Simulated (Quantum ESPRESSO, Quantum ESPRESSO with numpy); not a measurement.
## GaN: electron conductivity mass against V/V0, fitted and tested on a withheld row

The database entry behind the starting cell differs from later determinations by our own check (about 0.3 % short, ideal inner coordinate), so it need not match the best structure at ambient conditions.

System: GaN, 2 Ga and 2 N in the cell, space group P6_3mc. Cell as run: a = 3.219, b = 3.219, c = 5.244 Å, angles 90.0, 90.0, 120.0°, 4 atoms. From the study “GaN: band edges against volume”.

Method: DFT PBE, scalar-relativistic, plane waves, PseudoDojo norm-conserving pseudopotentials, table sr-pbe-0.4.1-standard (Quantum ESPRESSO 7.5). Settings shared by all rows: cutoff 84 Ry, 9×9×4 k-mesh. A parabola through the 5 volumes nearest rest with the conduction minimum at Γ gives dE_g/dlnV = -6.77 eV at V/V0 = 1, and the pressures give a bulk modulus of 173 GPa there, so the gap moves by 39 meV/GPa. Semilocal functionals usually give gaps that are too small, and light masses that are too light along with them. Spin–orbit coupling is left out, which can shift and split bands of the heavier elements.

The table, with one value held back:

| V/V0 | electron conductivity mass (m_e) |
| --- | --- |
| 0.88 | 0.219 |
| 0.91 | 0.203 |
| 0.94 | 0.187 |
| 0.96 | 0.177 |
| 0.98 | ? |
| 1 | 0.156 |
| 1.02 | 0.146 |
| 1.04 | 0.136 |
| 1.06 | 0.126 |

What electron conductivity mass should the row at V/V0 = 0.98 hold? Fit a suitable law to the other rows.

**Law.** The mass of a Γ valley follows the gap, which moves smoothly with u = ln(V/V0), so a parabola in u serves. In symbols, m* = c0 + c1 u + c2 u², with electron conductivity mass in m_e.

**Fit.** Least squares on 8 rows gives c0 = 0.15616, c1 = -0.50966 and c2 = -0.14105.

| V/V0 | computed | fit | computed − fit |
| --- | --- | --- | --- |
| 0.88 | 0.219 | 0.2190 | 0.0000 |
| 0.91 | 0.203 | 0.2030 | 0.0000 |
| 0.94 | 0.187 | 0.1872 | -0.0002 |
| 0.96 | 0.177 | 0.1767 | 0.0003 |
| 1 | 0.156 | 0.1562 | -0.0002 |
| 1.02 | 0.146 | 0.1460 | 0.0000 |
| 1.04 | 0.136 | 0.1360 | 0.0000 |
| 1.06 | 0.126 | 0.1260 | 0.0000 |

At V0 the mass is 0.156 mₑ and changes by -3.3 % for each per cent of volume.

**Prediction.** At V/V0 = 0.98 the law predicts 0.1664 m_e. The computed value is 0.166 m_e, within one unit of its last digit of the prediction. The row lies between fitted rows, so this is an interpolation. The miss is of the size of the rounding of the printed values.

Measured cost of this study's runs, whether or not they are used above (Quantum ESPRESSO's pw.x, PBE, GaN, 4 atoms, cutoff 84 Ry), all on 8 MPI ranks of Arm Neoverse V2, shared host:

| run | k-mesh | dense mesh | runs | wall time |
| --- | --- | --- | --- | --- |
| SCF | 6×6×4 | – | 1 | 4.7 s |
| cell relaxation | 9×9×4 | – | 10 | 18 to 46 s each |
| SCF | 9×9×4 | – | 1 | 11 s |
| states at fixed density | 18×18×8 | 18×18×8 | 9 | 18 s to 2.1 min each |
| bands at fixed density | – | – | 18 | 8.3 to 13 s each |

Each time is that of one step. Some steps read the files of earlier runs, which need not all be listed here.

[Hosts, paths, dates, database ids (printed as entryN), source tags and the programs' standing remarks are cut or masked in the printed files.]
